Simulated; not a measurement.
# How the geometry moves the gap of RbCl (Fm-3m)

Aim: gaps of RbCl (Fm-3m) at the database cell and after a full relaxation.

Calculated with an electronic-structure code; PBE, HSE06 and G0W0, plane waves, PAW.

### Step 1. Starting point

It takes space group Fm-3m (No. 225, cubic). The conventional cell has a = 6.579 Å, b = 6.579 Å, c = 6.579 Å, α = 90.00°, β = 90.00°, γ = 90.00°. Nearest to Rb lie 6 Cl at 3.29 Å. Cl has 6 Rb at 3.29 Å nearest. Farther neighbours and most contacts between anions are not listed.

The cell and positions come from the Crystallography Open Database and are kept as given unless a step says otherwise.

### Step 2. PBE bands at the given cell

Levels along a band path, at the cheap level, show where the edges lie and whether the meshes to come will hold them.

This step: DFT, PBE, plane waves, PAW; PAW set soft_1.

Contents of input.yaml:

```yaml
crystal:
  lattice:
    - [0.0, 3.2895, 3.2895]
    - [3.2895, 0.0, 3.2895]
    - [3.2895, 3.2895, 0.0]
  atoms:
    - { symbol: Rb, position: [0.0, 0.0, 0.0] }
    - { symbol: Cl, position: [0.5, 0.5, 0.5] }
kpoints:
  mp_grid: { grid: [6, 6, 6] }
  band_path:
    path:
      - [[0.0, 0.0, 0.0], [0.5, 0.0, 0.5], [0.625, 0.25, 0.625]]
      - [[0.375, 0.375, 0.75], [0.0, 0.0, 0.0], [0.5, 0.5, 0.5], [0.5, 0.25, 0.75], [0.5, 0.0, 0.5]]
    npoints: 10
hamiltonian:
  xc: pbe
  pseudopotentials: { kind: paw, paw: { folder: soft_1 } }
scf:
  occupations: { method: fermi_dirac, width: 0.02 }
  n_extra_bands: 4
output:
  eigenvalues: true
```

Run with:

```console
dft run input.yaml --threads 24 --pin off --max-ram 82944MiB --backend cuda --events-out ev --progress --plain --runs-dir out --devices 1 --max-vram 78GiB
```

Numbers of over 12 decimals in the logs are rounded to 6 here.

What it wrote:

```text
scf.n_extra_bands = 4 over 8 filled bands (N_el = 16.0): the run solves 12 bands
GPUs: using 1 of 1 available (devices: 1).
Engine: dft, aarch64-unknown-linux-gnu
Pseudopotentials: kind: paw
Pseudopotential: Rb, paw, valence charge 9, recommended cutoff 420 eV (normal), soft_1/Rb.paw
Pseudopotential: Cl, paw, valence charge 7, recommended cutoff 420 eV (normal), soft_1/Cl.paw
Functional definition: PBE
  parameter kappa = 0.804
  parameter beta = 0.066725
  exchange = pbe_x(kappa = kappa, mu = beta*pi^2/3)
  correlation = pbe_c(beta = beta)
device memory: the entry about to start is reckoned to put 0.7 GiB on a device that reports 182.5 GiB free (of which the cap on the GPU budget leaves the run 78.0 GiB)
GPU FFT provider: cuFFT
GPU libraries: cuBLAS 13.8.1, cuFFT 12.4.0, cuSOLVER 12.3.2
GPU matrix products: emulated (plane waves: as basis.precision tells), large ones in fixed point in workspaces of 1.00 GiB
Crystal: 2 atoms, lattice volume = 71.190 Å³
Basis set: ecut = 420 eV, 1411 PW (Γ)
Bands: 12, of which v1, the nominal top of the filled ones, is band 8 counted from 1 (7 counted from 0)
Symmetry: 48 space group operations
Space group: Fm-3m (ITA 225), of the structure as read, at distance tolerance 4.1e-5 Å
k-points: 16 of 216
Non-local potential: Rb, projectors of the file, l = 0: 3, l = 1: 2, l = 2: 2
Non-local potential: Cl, projectors of the file, l = 0: 2, l = 1: 2, l = 2: 1
PAW form: soft (Blöchl's): semilocal exchange-correlation on the pseudo side does not see the compensation charge
PAW one-centre angular grid: Rb, 110 points (default); XC on 64 Gauss nodes
PAW one-centre angular grid: Cl, 110 points (default); XC on 64 Gauss nodes
Initial density: superposition of atomic densities (chi_scale 0.1, normalization cell, long waves kept (reshape's long-wave potential 0.00 eV rms))
Initial wavefunctions: pseudopotential atomic-orbital guess
GPU buffer pool allocated for 32768 grid points (all kernels)
GPU transforms: local potential and band sums: pruned to the plane-wave sphere, on 30×32×32
Functional: x = pbe(κ = 0.804, μ = 0.219515), c = pbe(β = 0.066725)
SCF iter   1: F=—  HF=-4351.441677 eV  |F-HF|=—  |Δ(HF+E_count)|=         —  Δρ=3.74e-2  dr2=1.79e0  ethr=3.10e-3  ⟨swp⟩=8.6  Hψ=1434  notcnv=0
preconditioner: auto → none  [insulator: Δε(μ)=3.662 eV  Ē_g=13.572 eV  σ=0.020 eV  W_gap=1.00  n_scr=14 (ndim 8)  ℏωp=16.5 eV  f_vac=0.000  D(μ)=0.00/eV (n_scr^D=0)  ε∞_Penn≈2.5]
SCF iter   2: F=—  HF=-4350.785436 eV  |F-HF|=—  |Δ(HF+E_count)|=   6.56e-1  Δρ=1.05e-2  dr2=1.33e-1  ethr=3.10e-3  ⟨swp⟩=3.5  Hψ=581  notcnv=0
SCF iter   3: F=—  HF=-4350.763305 eV  |F-HF|=—  |Δ(HF+E_count)|=   2.21e-2  Δρ=3.94e-3  dr2=1.39e-2  ethr=8.29e-4  ⟨swp⟩=2.2  Hψ=310  notcnv=0
SCF iter   4: F=—  HF=-4350.771745 eV  |F-HF|=—  |Δ(HF+E_count)|=   8.44e-3  Δρ=1.18e-3  dr2=9.53e-4  ethr=8.66e-5  ⟨swp⟩=3.2  Hψ=389  notcnv=0
SCF iter   5: F=—  HF=-4350.772963 eV  |F-HF|=—  |Δ(HF+E_count)|=   1.22e-3  Δρ=1.03e-4  dr2=8.57e-6  ethr=5.96e-6  ⟨swp⟩=2.8  Hψ=517  notcnv=0
SCF iter   6: F=—  HF=-4350.772993 eV  |F-HF|=—  |Δ(HF+E_count)|=   2.98e-5  Δρ=3.15e-5  dr2=8.25e-7  ethr=5.36e-8  ⟨swp⟩=2.0  Hψ=333  notcnv=0
SCF iter   7: F=-4350.772993 eV  HF=-4350.772993 eV  |F-HF|=7.32e-9  |Δ(HF+E_count)|=   2.18e-7  Δρ=4.34e-6  dr2=1.22e-8  ethr=6.25e-10  ⟨swp⟩=5.6  Hψ=956  notcnv=0
SCF 1 converged in 7 iterations: F = -4350.772993 eV  dr2 = 1.22e-8
[...]
device memory: the entry about to start is reckoned to put 1.0 GiB on a device that reports 182.4 GiB free (of which the cap on the GPU budget leaves the run 78.0 GiB)
NSCF: frozen V_eff on 62 k-points, pencils in batches of 32, up to order 56
SCF converged after 7 iterations
Free energy (F): -4350.772993 eV
Harris-Foulkes:  -4350.772993 eV  (|F-HF|=7.32e-9)
Internal energy: -4350.772993 eV  (E = F + TS)
E sigma→0 (E₀):  -4350.772993 eV
Fermi energy:    3.542251 eV
--- Per-component energies (eV) ---
  E_band       = -105.565451
  E_kinetic    = 335.051396
  E_local      = -806.524873  (includes V_loc(G=0)·N_el)
  E_nonlocal   = 218.773416
  E_hartree    = 218.913038
  E_xc         = -232.886895
  E_vxc        = -247.434180  (∫ρ·V_xc dr)
  E_paw        = -3281.559787  (= ΣΔE_a)
  E_vpaw       = -43.259111  (= ΣTr[D̂ρ^β])
  E_aug_tail   = 0.000092  (compensation charges beyond the density's cutoff)
  E_ewald      = -802.539380
  E_smearing   = -0.000000  (= −TS)
  E_closure    = 0.000000  (closes the sum)
  Σ components = -4350.772993   (vs F -4350.772993, Δ=0.00e0)
--- Band table (eV; the first three rows and the last of 16) ---
  k-point 0: bands = [... 4 lower, -6.9427, 1.0234, 1.0234, 1.0234, 6.0279, 9.0090, 9.0090, 9.0090]
  k-point 1: bands = [... 4 lower, -6.9359, 0.7678, 0.9343, 0.9343, 6.6488, 8.8390, 9.3524, 9.3524]
  k-point 2: bands = [... 4 lower, -6.9227, 0.3451, 0.7659, 0.7659, 7.9854, 8.8358, 10.3027, 10.3027]
  k-point 15: bands = [... 4 lower, -6.9593, 0.6652, 0.7403, 0.8465, 7.9253, 9.5805, 9.8324, 10.8615]
```

Run time: 1.6 s. Hardware: 1 × NVIDIA GB200 (shared by 2 runs) with 24 threads of Arm Neoverse V2, shared host; peak memory 0.98 GiB; 1.8 s of CPU time.

Numbers from this step:

| Item | Value |
| --- | --- |
| filled bands | 8 |
| gap | 5.004 eV |
| valence top at | Γ |
| conduction bottom at | Γ |
| least direct gap | 5.004 eV |

The gap is direct, at Γ.

### Step 3. The relaxed cell

Cell and ions were relaxed with PBE; that run is not shown. It left this cell:

Symmetry: Fm-3m, No. 225, cubic system. The conventional cell has a = 6.693 Å, b = 6.693 Å, c = 6.693 Å, α = 90.00°, β = 90.00°, γ = 90.00°. Rb has 6 Cl at 3.35 Å nearest. Nearest to Cl lie 6 Rb at 3.35 Å. Farther neighbours and most contacts between anions are not listed.

### Step 4. PBE at the relaxed cell

The cell differs from the one that the last finished run ended in (a 4.652 → 4.733 Å, b 4.652 → 4.733 Å, c 4.652 → 4.733 Å).

Changes to input.yaml since step 2:

```diff
@@ -2,5 +2,5 @@
   lattice:
-    - [0.0, 3.2895, 3.2895]
-    - [3.2895, 0.0, 3.2895]
-    - [3.2895, 3.2895, 0.0]
+    - [0.0, 3.3464833635, 3.3464833635]
+    - [3.3464833635, 0.0, 3.3464833635]
+    - [3.3464833635, 3.3464833635, 0.0]
   atoms:
```

What it wrote:

```text
[...]
GPUs: using 1 of 1 available (devices: 1).
[...]
GPU FFT provider: cuFFT
GPU libraries: cuBLAS 13.8.1, cuFFT 12.4.0, cuSOLVER 12.3.2
[...]
Crystal: 2 atoms, lattice volume = 74.954 Å³
Basis set: ecut = 420 eV, 1459 PW (Γ)
Bands: 12, of which v1, the nominal top of the filled ones, is band 8 counted from 1 (7 counted from 0)
[... 1 set-up line as in the run before ...]
[...]
E sigma→0 (E₀):  -4350.783330 eV
Fermi energy:    3.131613 eV
[...]
--- Band table (eV; the first three rows and the last of 16) ---
  k-point 0: bands = [... 4 lower, -7.3994, 0.6931, 0.6931, 0.6931, 5.5358, 8.6399, 8.6399, 8.6399]
  k-point 1: bands = [... 4 lower, -7.3953, 0.4600, 0.6154, 0.6154, 6.1251, 8.4627, 8.9656, 8.9656]
  k-point 2: bands = [... 4 lower, -7.3876, 0.0728, 0.4679, 0.4679, 7.4211, 8.4124, 9.8616, 9.8616]
  k-point 15: bands = [... 4 lower, -7.4152, 0.3680, 0.4093, 0.5160, 7.5738, 9.0959, 9.2480, 10.2952]
[key lines of the parts left out:]
SCF converged after 7 iterations
Free energy (F): -4350.783330 eV
```

Run time: 1.6 s. Hardware: 1 × NVIDIA GB200 (shared by 2 runs) with 24 threads; peak memory 1 GiB; 1.8 s of CPU time.

This step gave:

```yaml
gap: 4.843 eV
valence_top_at: Γ
conduction_bottom_at: Γ
least_direct_gap: 4.843 eV
```

The gap is direct, at Γ.

### Step 5. HSE06 at the relaxed cell

HSE06 mixes in a quarter of exact exchange at short range. Exchange couples all pairs of k points, which makes a full band path dear, so levels are read on the mesh and at chosen points.

This step: DFT, HSE06, plane waves, PAW; PAW set soft_1.

input.yaml, the sections that differ from step 4:

```yaml
kpoints:
  mp_grid: { grid: [4, 4, 4] }
  band_path:
    path:
      - [0.0, 0.0, 0.0]
      - [0.5, 0.0, 0.5]
      - [0.625, 0.25, 0.625]
      - [0.375, 0.375, 0.75]
      - [0.5, 0.5, 0.5]
      - [0.5, 0.25, 0.75]
    npoints: 1
hamiltonian:
  xc: hse06
  pseudopotentials: { kind: paw, paw: { folder: soft_1 } }
scf:
  occupations: { method: fixed }
  n_extra_bands: 4
# crystal, output: as in step 4
```

What it wrote:

```text
[...]
GPUs: using 1 of 1 available (devices: 1).
[...]
davidson cushion auto → on  (no smearing: the cushion is to keep the highest requested band from converging to the state above it; pin scf.eigensolver.cushion to override)
[...]
GPU FFT provider: cuFFT
GPU libraries: cuBLAS 13.8.1, cuFFT 12.4.0, cuSOLVER 12.3.2
[...]
Crystal: 2 atoms, lattice volume = 74.954 Å³
Basis set: ecut = 420 eV, 1459 PW (Γ)
[...]
E sigma→0 (E₀):  -4354.041257 eV
Fermi energy:    -0.285128 eV
[...]
--- Band table (eV; the first three rows and the last of 8) ---
  k-point 0: bands = [... 4 lower, -8.7889, -0.2851, -0.2851, -0.2851, 5.8405, 9.0683, 9.0683, 9.0683]
  k-point 1: bands = [... 4 lower, -8.7780, -0.7250, -0.4426, -0.4426, 7.0655, 8.7684, 9.8198, 9.8198]
  k-point 2: bands = [... 4 lower, -8.7675, -1.0918, -0.5915, -0.5915, 8.5711, 8.8783, 11.2297, 11.2297]
  k-point 7: bands = [... 4 lower, -8.7777, -0.6956, -0.5300, -0.5300, 8.6368, 8.6368, 10.2763, 10.3671]
[key lines of the parts left out:]
Free energy (F): -4354.041257 eV
```

The job ended after 2.9 s (1 × NVIDIA GB200 (shared by 2 runs) with 24 threads; peak memory 1.2 GiB; 8.1 s of CPU time).

This step gave:

| Quantity | Value |
| --- | --- |
| gap | 6.126 eV |
| valence top at | Γ |
| conduction bottom at | Γ |
| least direct gap | 6.126 eV |

The gap stands +1.28 eV against PBE.

### Step 6. G0W0 at the relaxed cell

G0W0 replaces the xc potential by the self-energy, built once from these orbitals. Only a window of levels is corrected, while the sums run over the empty bands that the input names. This step takes PAW set soft_1 files.

This step: G0W0 on PBE, plane waves, PAW; PAW set soft_1.

Contents of input.yaml:

```yaml
crystal:
  lattice:
    - [0.0, 3.3464833635, 3.3464833635]
    - [3.3464833635, 0.0, 3.3464833635]
    - [3.3464833635, 3.3464833635, 0.0]
  atoms:
    - { symbol: Rb, position: [0.0, 0.0, 0.0] }
    - { symbol: Cl, position: [0.5, 0.5, 0.5] }
kpoints:
  mp_grid: { grid: [4, 4, 4] }
hamiltonian:
  xc: pbe
  pseudopotentials: { kind: paw, paw: { folder: soft_1 } }
scf:
  occupations: { method: fixed }
gw:
  n_empty_bands: 223
  ecut_chi: 120
  qp_bands: [v2, c2]
  qp_kpoints: band_edges
  screening: { model: contour_deformation }
```

What it wrote:

```text
GPUs: using 1 of 1 available (devices: 1).
[...]
GPU FFT provider: cuFFT
GPU libraries: cuBLAS 13.8.1, cuFFT 12.4.0, cuSOLVER 12.3.2
[...]
Crystal: 2 atoms, lattice volume = 74.954 Å³
Basis set: ecut = 420 eV, 1459 PW (Γ)
Bands: 12, of which v1, the nominal top of the filled ones, is band 8 counted from 1 (7 counted from 0)
[... 1 set-up line as in the run before ...]
[...]
k-points: 8 of 64
[...]
1    10      8.3949    -3.6877    -3.0292    -7.6973  0.8629     9.3839     9.3753  root
[...]
7     7      0.4570   -20.2311     2.4772   -15.7130  0.7978    -1.6433    -1.5840  root
     7     8      0.4570   -20.2311     2.4772   -15.7130  0.7978    -1.6433    -1.5840  root
     7     9      8.2829    -3.8119    -3.0017    -7.7266  0.8613     9.2034     9.1958  root
     7    10      8.2829    -3.8119    -3.0017    -7.7266  0.8613     9.2034     9.1958  root
[key lines of the parts left out:]
SCF converged after 7 iterations
Free energy (F): -4350.783238 eV
Fermi energy:    0.693216 eV
```

It took 2.9 s on 1 × NVIDIA GB200 (shared by 2 runs) with 24 threads; peak memory 1.2 GiB.

Numbers from this step:

| Quantity | Value |
| --- | --- |
| bands summed | 231 |
| RPA ε∞ on this mesh (eigenvalues) | 2.136, 2.136, 2.136 |
| plane waves in the screening matrix | 229 |
| G0W0 gap on the mesh | 7.481 eV |
| k of the valence top | 0, 0, 0 |
| k of the conduction bottom | 0, 0, 0 |
| starting gap on the mesh | 4.843 eV |
| least direct G0W0 gap on the computed points | 7.481 eV |

The gap on the mesh goes from 4.84 eV to 7.48 eV, a correction of +2.64 eV. Between the two edge states, bare exchange in place of the xc potential would open the gap by 7.99 eV, and correlation takes back 5.35 eV.

### Step 7. G0W0 at the given cell

input.yaml, the sections that differ from step 6:

```yaml
crystal:
  lattice:
    - [0.0, 3.2895, 3.2895]
    - [3.2895, 0.0, 3.2895]
    - [3.2895, 3.2895, 0.0]
  atoms:
    - { symbol: Rb, position: [0.0, 0.0, 0.0] }
    - { symbol: Cl, position: [0.5, 0.5, 0.5] }
gw:
  n_empty_bands: 212
  ecut_chi: 120
  qp_bands: [v2, c2]
  qp_kpoints: band_edges
  screening: { model: contour_deformation }
# kpoints, hamiltonian, scf: as in step 6
```

What it wrote:

```text
GPUs: using 1 of 1 available (devices: 1).
[...]
GPU FFT provider: cuFFT
GPU libraries: cuBLAS 13.8.1, cuFFT 12.4.0, cuSOLVER 12.3.2
[...]
Crystal: 2 atoms, lattice volume = 71.190 Å³
Basis set: ecut = 420 eV, 1411 PW (Γ)
Bands: 12, of which v1, the nominal top of the filled ones, is band 8 counted from 1 (7 counted from 0)
[... 1 set-up line as in the run before ...]
[...]
k-points: 8 of 64
[...]
1    10      8.7873    -3.8298    -3.1041    -7.9049  0.8623     9.7665     9.7583  root
[...]
7     7      0.7869   -20.3676     2.4892   -15.8568  0.8000    -1.2891    -1.2347  root
     7     8      0.7869   -20.3676     2.4892   -15.8568  0.8000    -1.2891    -1.2347  root
     7     9      8.6919    -3.9392    -3.0803    -7.9284  0.8608     9.6081     9.6009  root
     7    10      8.6919    -3.9392    -3.0803    -7.9284  0.8608     9.6081     9.6009  root
[key lines of the parts left out:]
SCF converged after 7 iterations
Free energy (F): -4350.772880 eV
Fermi energy:    1.023641 eV
```

Run time: 3.1 s. Hardware: 1 × NVIDIA GB200 (shared by 2 runs) with 24 threads; peak memory 1.2 GiB; 6.2 s of CPU time.

This step gave:

| Property | Result |
| --- | --- |
| bands summed | 220 |
| RPA ε∞ on this mesh (eigenvalues) | 2.187, 2.187, 2.187 |
| plane waves in the screening matrix | 181 |
| G0W0 gap on the mesh | 7.613 eV |
| k of the valence top | 0, 0, 0 |
| k of the conduction bottom | 0, 0, 0 |
| starting gap on the mesh | 5.004 eV |
| least direct G0W0 gap on the computed points | 7.613 eV |

The gap on the mesh goes from 5.00 eV to 7.61 eV, a correction of +2.61 eV. Between the two edge states, bare exchange in place of the xc potential would open the gap by 8.05 eV, and correlation takes back 5.44 eV.

### Step 8. Together

G0W0 rows are gaps on the mesh, lowered by the amount that the mesh misses the start's edges, a rough step that assumes the same correction there.

```
   level  given cell (eV)  relaxed cell (eV)  change (eV)
     PBE             5.00               4.84        −0.16
   HSE06                -               6.13            -
G0W0@PBE             7.61               7.48        −0.13
```

### Step 9. Outcome

| Quantity | Value |
| --- | --- |
| volume change | +5.3 % |
| PBE, given cell | 5.00 eV |
| PBE, relaxed cell | 4.84 eV |
| HSE06, relaxed cell | 6.13 eV |
| G0W0@PBE, relaxed cell | 7.48 eV |
| G0W0@PBE, given cell | 7.61 eV |
| known limits | not at the basis limit; no spin-orbit coupling |

What this shows: Relaxation changes the volume by +5.3 % and the gap by −0.16 eV (PBE) and −0.13 eV (G0W0@PBE). Bands and cutoff are finite, so the gap is not at the basis limit. The miss can reach some tenths of an eV and take either sign; the mesh is an error of its own. The many-body steps are scalar-relativistic: spin-orbit coupling is not in them.

[Paths, hosts, dates, memory and timing lines, banners, echoed tables and standing remarks are left out of the program output.]

[Logs are printed without paths, hosts, clocks, repeated set-up lines and the standing remarks that a program may print on its own settings, such as how far it seeks lower states.]

[Runs of the session that timed out or met a known fault of the program may be left out.]

[Cells called generated may have been cut or substituted from an entry of the Crystallography Open Database or the Materials Project.]

[Hosts, paths, dates, database ids (printed as entryN), source tags and the programs' standing remarks are cut or masked in the printed files.]
